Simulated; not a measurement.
## AlN: convergence and level of theory in optics

How far do the settings move the optical read-outs of AlN?

Method: DFT, PBE, plane-wave PAW, default files, scalar-relativistic, independent-particle optical response without local fields.

In doubt: masses and optical values from hybrid runs of this build are listed as unsure, which bears on optical spectra.

## 1. Set-up

It takes space group F-43m (No. 216, cubic). Conventional cell: a = 4.368 Å, b = 4.368 Å, c = 4.368 Å, α = 90.00°, β = 90.00°, γ = 90.00°. Nearest to Al lie 4 N at 1.89 Å. N has 4 Al at 1.89 Å nearest. Farther neighbours and most contacts between anions are not listed.

## 2. Spectrum

The spectrum is a sum over vertical transitions between filled and empty bands at the fixed density, so many empty bands are needed.

File input.yaml:

```yaml
crystal:
  lattice:
    - [0.0, 2.1839935596, 2.1839935596]
    - [2.1839935596, 0.0, 2.1839935596]
    - [2.1839935596, 2.1839935596, 0.0]
  atoms:
    - { symbol: Al, position: [0.0, 0.0, 0.0] }
    - { symbol: "N", position: [0.25, 0.25, 0.25] }
kpoints:
  mp_grid: { grid: [9, 9, 9] }
scf:
  occupations: { method: fixed }
hamiltonian:
  xc: pbe
  pseudopotentials: { kind: paw }
output:
  optics:
    e_range: [0, 20]
    de: 0.05
    sigma: 0.1
    nscf_kmesh: { grid: [12, 12, 12] }
    bands: { spectra_wanted_up_to: 20 }
```

Launch:

```console
$ dft run input.yaml --threads 4 --pin off --max-ram 8192MiB --backend cpu --events-out ev --progress --plain --runs-dir out
```

Numbers of over 12 decimals in the logs are rounded to 6 here.

What it wrote:

```text
[...]
Crystal: 2 atoms, lattice volume = 20.835 Å³
Basis set: ecut = 420 eV, 411 PW (Γ)
Bands: 8, of which v1, the nominal top of the filled ones, is band 4 counted from 1 (3 counted from 0)
[...]
Space group: F-43m (ITA 216), of the structure as read, at distance tolerance 2.8e-5 Å
k-points: 35 of 729 (time reversal used)
[...]
preconditioner: auto → none  [insulator: Δε(μ)=3.511 eV  Ē_g=15.405 eV  n_scr=0 (ndim 8)  ℏωp=23.0 eV  f_vac=0.000  ε∞_Penn≈3.2]
[...]
SCF 1 converged in 6 iterations: F = -924.203489 eV  dr2 = 4.26e-12
[...]
SCF converged after 6 iterations
Free energy (F): -924.203489 eV
[...]
Fermi energy:    6.970758 eV
[...]
(head of the table of spectra)
# eps_inf(xx yy zz) = 4.726490 4.726490 4.726490
# eps_inf_bands = all
# eps_inf_summed_bands(xx yy zz) = 4.692775 4.692775 4.692775
# eps_inf_completed(xx yy zz) = 4.726490 4.726490 4.726490
# k_sum = mesh_cells
# eps2_relative_error = 0.0006
# eps_inf_relative_error = 0.0038
# f_sum_n_eff(xx yy zz) = 6.264421 6.264421 6.264421 of n_electrons = 8.000000
# f_sum_n_eff_momentum_only(xx yy zz) = 6.647824 6.647824 6.647824
# n_bands = 16
# n_bands_set_by = photon_energy
# valid_up_to_ev = 30.902576
# evaluated_top_ev = 50.000000
# all_electron_strengths = true
# band_completion = completed
# lanczos_steps = 8
# wanted_up_to_ev = 20.000000
# change_inside_cells = 0.0008 (estimated)
```

Run time: 3.3 s. Hardware: 4 threads of Arm Neoverse V2, shared host; peak memory 0.46 GiB.

This step gave:

- electronic dielectric constant ε∞, mean over x, y and z (by symmetry where fewer were run): 4.726
- absorption onset, first axis (α over 10⁴ cm⁻¹, or the direct gap if that lies higher): 4.186 eV
- main peak of Im epsilon, first axis: 7.999 eV
- least direct gap on the mesh: 4.186 eV
- bands summed: 16
- spectra valid up to: 30.90 eV
- program's estimate of the k-sum error in Im epsilon: 0.06 %
- electrons in the f-sum: 6.264

The Im ε, any direction has structure finer than the step of the table below, so its rows give means over 0.5 eV, whole bins alone (the curve runs from 0 to 20 eV). Peaks (eV: height): 8.00: 8.89, 9.85: 5.22, 11.25: 7.26, 12.75: 6.47.

Table of Im ε, any direction by photon energy; means over each step:

photon energy (eV), Im ε, any direction and a bar:
```
      3.5       0.00 
      4.0       0.04 
      4.5       0.58 ##
      5.0       1.19 ####
      5.5       2.90 ###########
      6.0       4.13 ###############
      6.5       5.43 ####################
      7.0       7.36 ###########################
      7.5       7.65 ############################
      8.0       8.19 ##############################
      8.5       4.34 ################
      9.0       2.87 ###########
      9.5       4.65 #################
     10.0       4.70 #################
     10.5       4.33 ################
     11.0       5.86 #####################
     11.5       5.90 ######################
     12.0       5.70 #####################
     12.5       5.97 ######################
     13.0       5.19 ###################
     13.5       3.35 ############
     14.0       2.96 ###########
     14.5       2.76 ##########
     15.0       1.88 #######
     15.5       1.33 #####
     16.0       1.12 ####
     16.5       0.98 ####
     17.0       0.82 ###
     17.5       0.71 ###
     18.0       0.57 ##
     18.5       0.42 ##
     19.0       0.38 #
     19.5       0.37 #
```

## 3. Base functional on a coarse mesh, 9×9×9

To tell the functional's effect from that of the sum over k, the base functional is repeated as a sum at the points of a coarse mesh.

input.yaml, the sections that differ from step 2:

```yaml
kpoints:
  mp_grid: { grid: [6, 6, 6] }
scf:
  occupations: { method: fixed }
  n_extra_bands: 12
output:
  optics:
    e_range: [0, 15]
    de: 0.05
    sigma: 0.2
    nscf_kmesh: { grid: [9, 9, 9] }
    kdotp_interpolation: "off"
    bands: scf
# crystal, hamiltonian: as in step 2
```

What it wrote:

```text
[...]
Crystal: 2 atoms, lattice volume = 20.835 Å³
Basis set: ecut = 420 eV, 411 PW (Γ)
Bands: 16, of which v1, the nominal top of the filled ones, is band 4 counted from 1 (3 counted from 0)
[...]
k-points: 16 of 216 (time reversal used)
[...]
SCF 1 converged in 6 iterations: F = -924.201593 eV  dr2 = 4.08e-12
[...]
SCF converged after 6 iterations
Free energy (F): -924.201593 eV
[...]
Fermi energy:    6.973007 eV
[...]
(head of the table of spectra)
# eps_inf(xx yy zz) = 4.702114 4.702114 4.702114
# eps_inf_bands = summed_by_request
# eps_inf_summed_bands(xx yy zz) = 4.702114 4.702114 4.702114
# k_sum = mesh_points (output.optics.kdotp_interpolation: off)
# eps_inf_relative_error = 0.0090
# f_sum_n_eff(xx yy zz) = 6.267758 6.267758 6.267758 of n_electrons = 8.000000
# f_sum_n_eff_momentum_only(xx yy zz) = 6.651286 6.651286 6.651286
# n_bands = 16
# valid_up_to_ev = 30.665020
# evaluated_top_ev = 50.500000
# all_electron_strengths = true
```

Wall time 0.91 s (4 threads); peak memory 0.25 GiB.

This step gave:

| Item | Value |
| --- | --- |
| electronic dielectric constant ε∞, mean over x, y and z (by symmetry where fewer were run) | 4.702 |
| least direct gap on the mesh | 4.185 eV |
| spectra valid up to | 30.67 eV |
| electrons in the f-sum | 6.268 |

The sum runs over mesh points 0.28 Å⁻¹ apart with no interpolation, so peaks are partly noise of the mesh and static values carry its error.

The runs together. The Im ε by photon energy; read off at these points:

```
photon energy (eV)  base run  base functional on a coarse mesh, 9×9×9
               3.0         0                                        0
               4.0    6.1e-4                                    0.249
               5.0     0.983                                     2.30
               6.0      4.13                                     4.00
               6.5      5.40                                     8.57
               7.0      7.74                                     5.99
               7.2      7.67                                     9.11
               8.0      8.89                                     7.64
               9.0      2.65                                     3.79
               9.8      5.17                                     6.17
              10.0      4.75                                     6.54
              11.0      5.65                                     4.67
              11.2      7.02                                     5.13
              12.0      5.71                                     5.59
              12.8      6.40                                     6.04
              13.0      5.11                                     5.00
              14.0      2.95                                     2.23
              15.0      1.83                                     1.66
              16.0      1.11                                        -
              17.0     0.818                                        -
              18.0     0.563                                        -
              19.0     0.372                                        -
              20.0     0.344                                        -
```

ε∞ goes from 4.73 to 4.70 and the least direct gap stays at 4.19 eV, in 28 % of the base run's time. The lines are 0.2 eV wide here and 0.1 eV there, which moves peaks by itself. This run lacks the estimate for the higher bands; the summed bands alone gave 4.69 in the other.

## 4. Hybrid HSE06

A hybrid functional mixes in exact exchange, which opens the gap towards quasiparticle values at a higher cost.

This step: DFT, HSE06, plane-wave PAW, default files, scalar-relativistic, independent-particle optical response without local fields.

Changes to input.yaml since step 3:

```diff
@@ -14,3 +14,3 @@
 hamiltonian:
-  xc: pbe
+  xc: hse06
   pseudopotentials: { kind: paw }
@@ -21,4 +21,3 @@
     sigma: 0.2
-    nscf_kmesh: { grid: [9, 9, 9] }
-    kdotp_interpolation: "off"
+    nscf_kmesh: { grid: [10, 10, 10] }
     bands: scf
```

What it wrote:

```text
[...]
Crystal: 2 atoms, lattice volume = 20.835 Å³
Basis set: ecut = 420 eV, 411 PW (Γ)
Bands: 16, of which v1, the nominal top of the filled ones, is band 4 counted from 1 (3 counted from 0)
[...]
k-points: 16 of 216 (time reversal used)
[...]
SCF 3 converged in 5 iterations: F = -924.658657 eV  dr2 = 8.36e-12
[...]
Free energy (F): -924.658657 eV
[...]
Fermi energy:    6.038179 eV
[...]
(head of the table of spectra)
# eps_inf(xx yy zz) = 3.930558 3.930558 3.930558
# eps_inf_bands = summed_by_request
# eps_inf_summed_bands(xx yy zz) = 3.930558 3.930558 3.930558
# k_sum = mesh_points (a hybrid's exchange is known at the k-points alone)
# f_sum_n_eff(xx yy zz) = 7.038089 7.038089 7.038089 of n_electrons = 8.000000
# f_sum_n_eff_momentum_only(xx yy zz) = 5.888051 5.888051 5.888051
# n_bands = 16
# valid_up_to_ev = 21.040295
# evaluated_top_ev = 54.600000
# all_electron_strengths = true
```

Elapsed: 2.6 min, on 4 threads; peak memory 0.58 GiB; 9.9 min of CPU time.

This step gave:

```
electronic dielectric constant ε∞, mean over x, y and z (by symmetry where fewer were run) : 3.931
least direct gap on the mesh                                                               : 5.560 eV
spectra valid up to                                                                        : 21.04 eV
electrons in the f-sum                                                                     : 7.038
```

The sum runs over mesh points 0.25 Å⁻¹ apart with no interpolation, so peaks are partly noise of the mesh and static values carry its error.

The Im ε has structure finer than the step of the table below, so its rows give means over 0.5 eV, whole bins alone (the curve runs from 0 to 15 eV). Peaks (eV: height): yardstick 6.50: 8.57, 7.25: 9.12, 9.90: 6.85, 10.85: 5.56, 11.45: 7.59, 12.70: 6.21, 14.45: 3.50; hybrid HSE06 7.00: 3.23, 7.80: 6.24, 9.20: 8.49, 11.30: 5.53, 12.25: 5.08, 13.10: 7.81, 14.50: 6.81.

The runs together. Im ε against photon energy; means over each step:

```
photon energy (eV)  yardstick  hybrid HSE06
               3.5     4.8e-4             0
               4.0      0.280             0
               4.5      0.169             0
               5.0       1.92       0.00335
               5.5       2.42         0.201
               6.0       3.54         0.371
               6.5       6.88          1.36
               7.0       6.27          2.41
               7.5       8.28          3.45
               8.0       7.43          5.11
               8.5       4.39          5.45
               9.0       3.57          7.41
               9.5       3.73          6.46
              10.0       5.61          4.64
              10.5       4.15          2.85
              11.0       5.01          3.55
              11.5       6.99          4.89
              12.0       5.71          3.89
              12.5       5.30          4.38
              13.0       5.11          6.70
              13.5       3.99          4.82
              14.0       2.39          4.63
              14.5       3.12          6.09
```

Against “base functional on a coarse mesh, 9×9×9”: ε∞ goes from 4.70 to 3.93 and the least direct gap goes from 4.19 to 5.56 eV, at 169 times that run's time.

## 5. Functional r2SCAN

The geometry of step 2 again, with the functional and the cutoff changed.

Total energies of two functionals don't compare. The cutoff isn't typed and follows the default for these files.

One rung up from the GGA: a meta-GGA.

This step: DFT, r2SCAN, plane-wave PAW, default files, scalar-relativistic, independent-particle optical response without local fields.

File input.yaml:

```yaml
crystal:
  lattice:
    - [0.0, 2.1839935596, 2.1839935596]
    - [2.1839935596, 0.0, 2.1839935596]
    - [2.1839935596, 2.1839935596, 0.0]
  atoms:
    - { symbol: Al, position: [0.0, 0.0, 0.0] }
    - { symbol: "N", position: [0.25, 0.25, 0.25] }
kpoints:
  mp_grid: { grid: [9, 9, 9] }
scf:
  occupations: { method: fixed }
hamiltonian:
  xc: r2scan
  pseudopotentials: { kind: paw }
output:
  optics:
    e_range: [0, 20]
    de: 0.05
    sigma: 0.1
    nscf_kmesh: { grid: [12, 12, 12] }
    bands: { spectra_wanted_up_to: 20 }
```

What it wrote:

```text
[...]
Crystal: 2 atoms, lattice volume = 20.835 Å³
Basis set: ecut = 500 eV, 531 PW (Γ), exchange–correlation on 96×96×96 points (64 copies of the dense FFT grid, shifted against one another)
Bands: 8, of which v1, the nominal top of the filled ones, is band 4 counted from 1 (3 counted from 0)
[...]
k-points: 35 of 729 (time reversal used)
[...]
SCF 1 converged in 9 iterations: F = -928.437157 eV  dr2 = 1.47e-12
[...]
SCF converged after 9 iterations
Free energy (F): -928.437157 eV
[...]
Fermi energy:    6.703691 eV
[...]
(head of the table of spectra)
# eps_inf(xx yy zz) = 4.248312 4.248312 4.248312
# eps_inf_bands = all
# eps_inf_summed_bands(xx yy zz) = 4.216652 4.216652 4.216652
# eps_inf_completed(xx yy zz) = 4.248312 4.248312 4.248312
# k_sum = mesh_cells
# eps2_relative_error = 0.0006
# eps_inf_relative_error = 0.0039
# f_sum_n_eff(xx yy zz) = 6.614352 6.614352 6.614352 of n_electrons = 8.000000
# f_sum_n_eff_momentum_only(xx yy zz) = 6.365498 6.365498 6.365498
# n_bands = 16
# n_bands_set_by = photon_energy
# valid_up_to_ev = 32.481575
# evaluated_top_ev = 52.600000
# all_electron_strengths = true
# band_completion = completed
# lanczos_steps = 7
# wanted_up_to_ev = 20.000000
# change_inside_cells = 0.0005 (estimated)
```

Run time: 4.1 s. Hardware: 4 threads; peak memory 0.52 GiB; 15 s of CPU time.

Read-outs, printed or worked out from the files:

| Quantity | Value |
| --- | --- |
| electronic dielectric constant ε∞, mean over x, y and z (by symmetry where fewer were run) | 4.248 |
| absorption onset, first axis (α over 10⁴ cm⁻¹, or the direct gap if that lies higher) | 4.853 eV |
| main peak of Im epsilon, first axis | 8.760 eV |
| least direct gap on the mesh | 4.853 eV |
| spectra valid up to | 32.48 eV |
| electrons in the f-sum | 6.614 |

The Im ε has structure finer than the step of the table below, so its rows give means over 0.5 eV, whole bins alone (the curve runs from 0 to 20 eV). Peaks (eV: height): base run 8.00: 8.89, 9.85: 5.22, 11.25: 7.26, 12.75: 6.47; functional r2SCAN 8.75: 8.08, 10.65: 4.63, 12.20: 6.63.

The runs together. The Im ε by photon energy; means over each step:

```
photon energy (eV)  base run  functional r2SCAN
               3.5         0                  0
               4.0    0.0366                  0
               4.5     0.579             7.7e-4
               5.0      1.19              0.318
               5.5      2.90              0.755
               6.0      4.13               2.07
               6.5      5.43               3.28
               7.0      7.36               4.33
               7.5      7.65               5.84
               8.0      8.19               6.80
               8.5      4.34               7.13
               9.0      2.87               6.22
               9.5      4.65               3.13
              10.0      4.70               3.43
              10.5      4.33               4.34
              11.0      5.86               3.86
              11.5      5.90               4.21
              12.0      5.70               5.71
              12.5      5.97               5.47
              13.0      5.19               5.55
              13.5      3.35               5.59
              14.0      2.96               4.63
              14.5      2.76               3.16
              15.0      1.88               2.96
              15.5      1.33               2.60
              16.0      1.12               1.77
              16.5     0.982               1.33
              17.0     0.820               1.13
              17.5     0.714               1.03
              18.0     0.567              0.843
              18.5     0.418              0.735
              19.0     0.376              0.572
              19.5     0.373              0.452
```

ε∞ goes from 4.73 to 4.25, the least direct gap goes from 4.19 to 4.85 eV, the onset goes from 4.19 to 4.85 eV and the main peak goes from 8.00 to 8.76 eV, at about the same cost.

(Part 1 of 2 ends here.)

[Logs are printed without paths, hosts, clocks, repeated set-up lines and the standing remarks that a program may print on its own settings, such as how far it seeks lower states.]

[Hosts, paths, dates, database ids (printed as entryN), source tags and the programs' standing remarks are cut or masked in the printed files.]
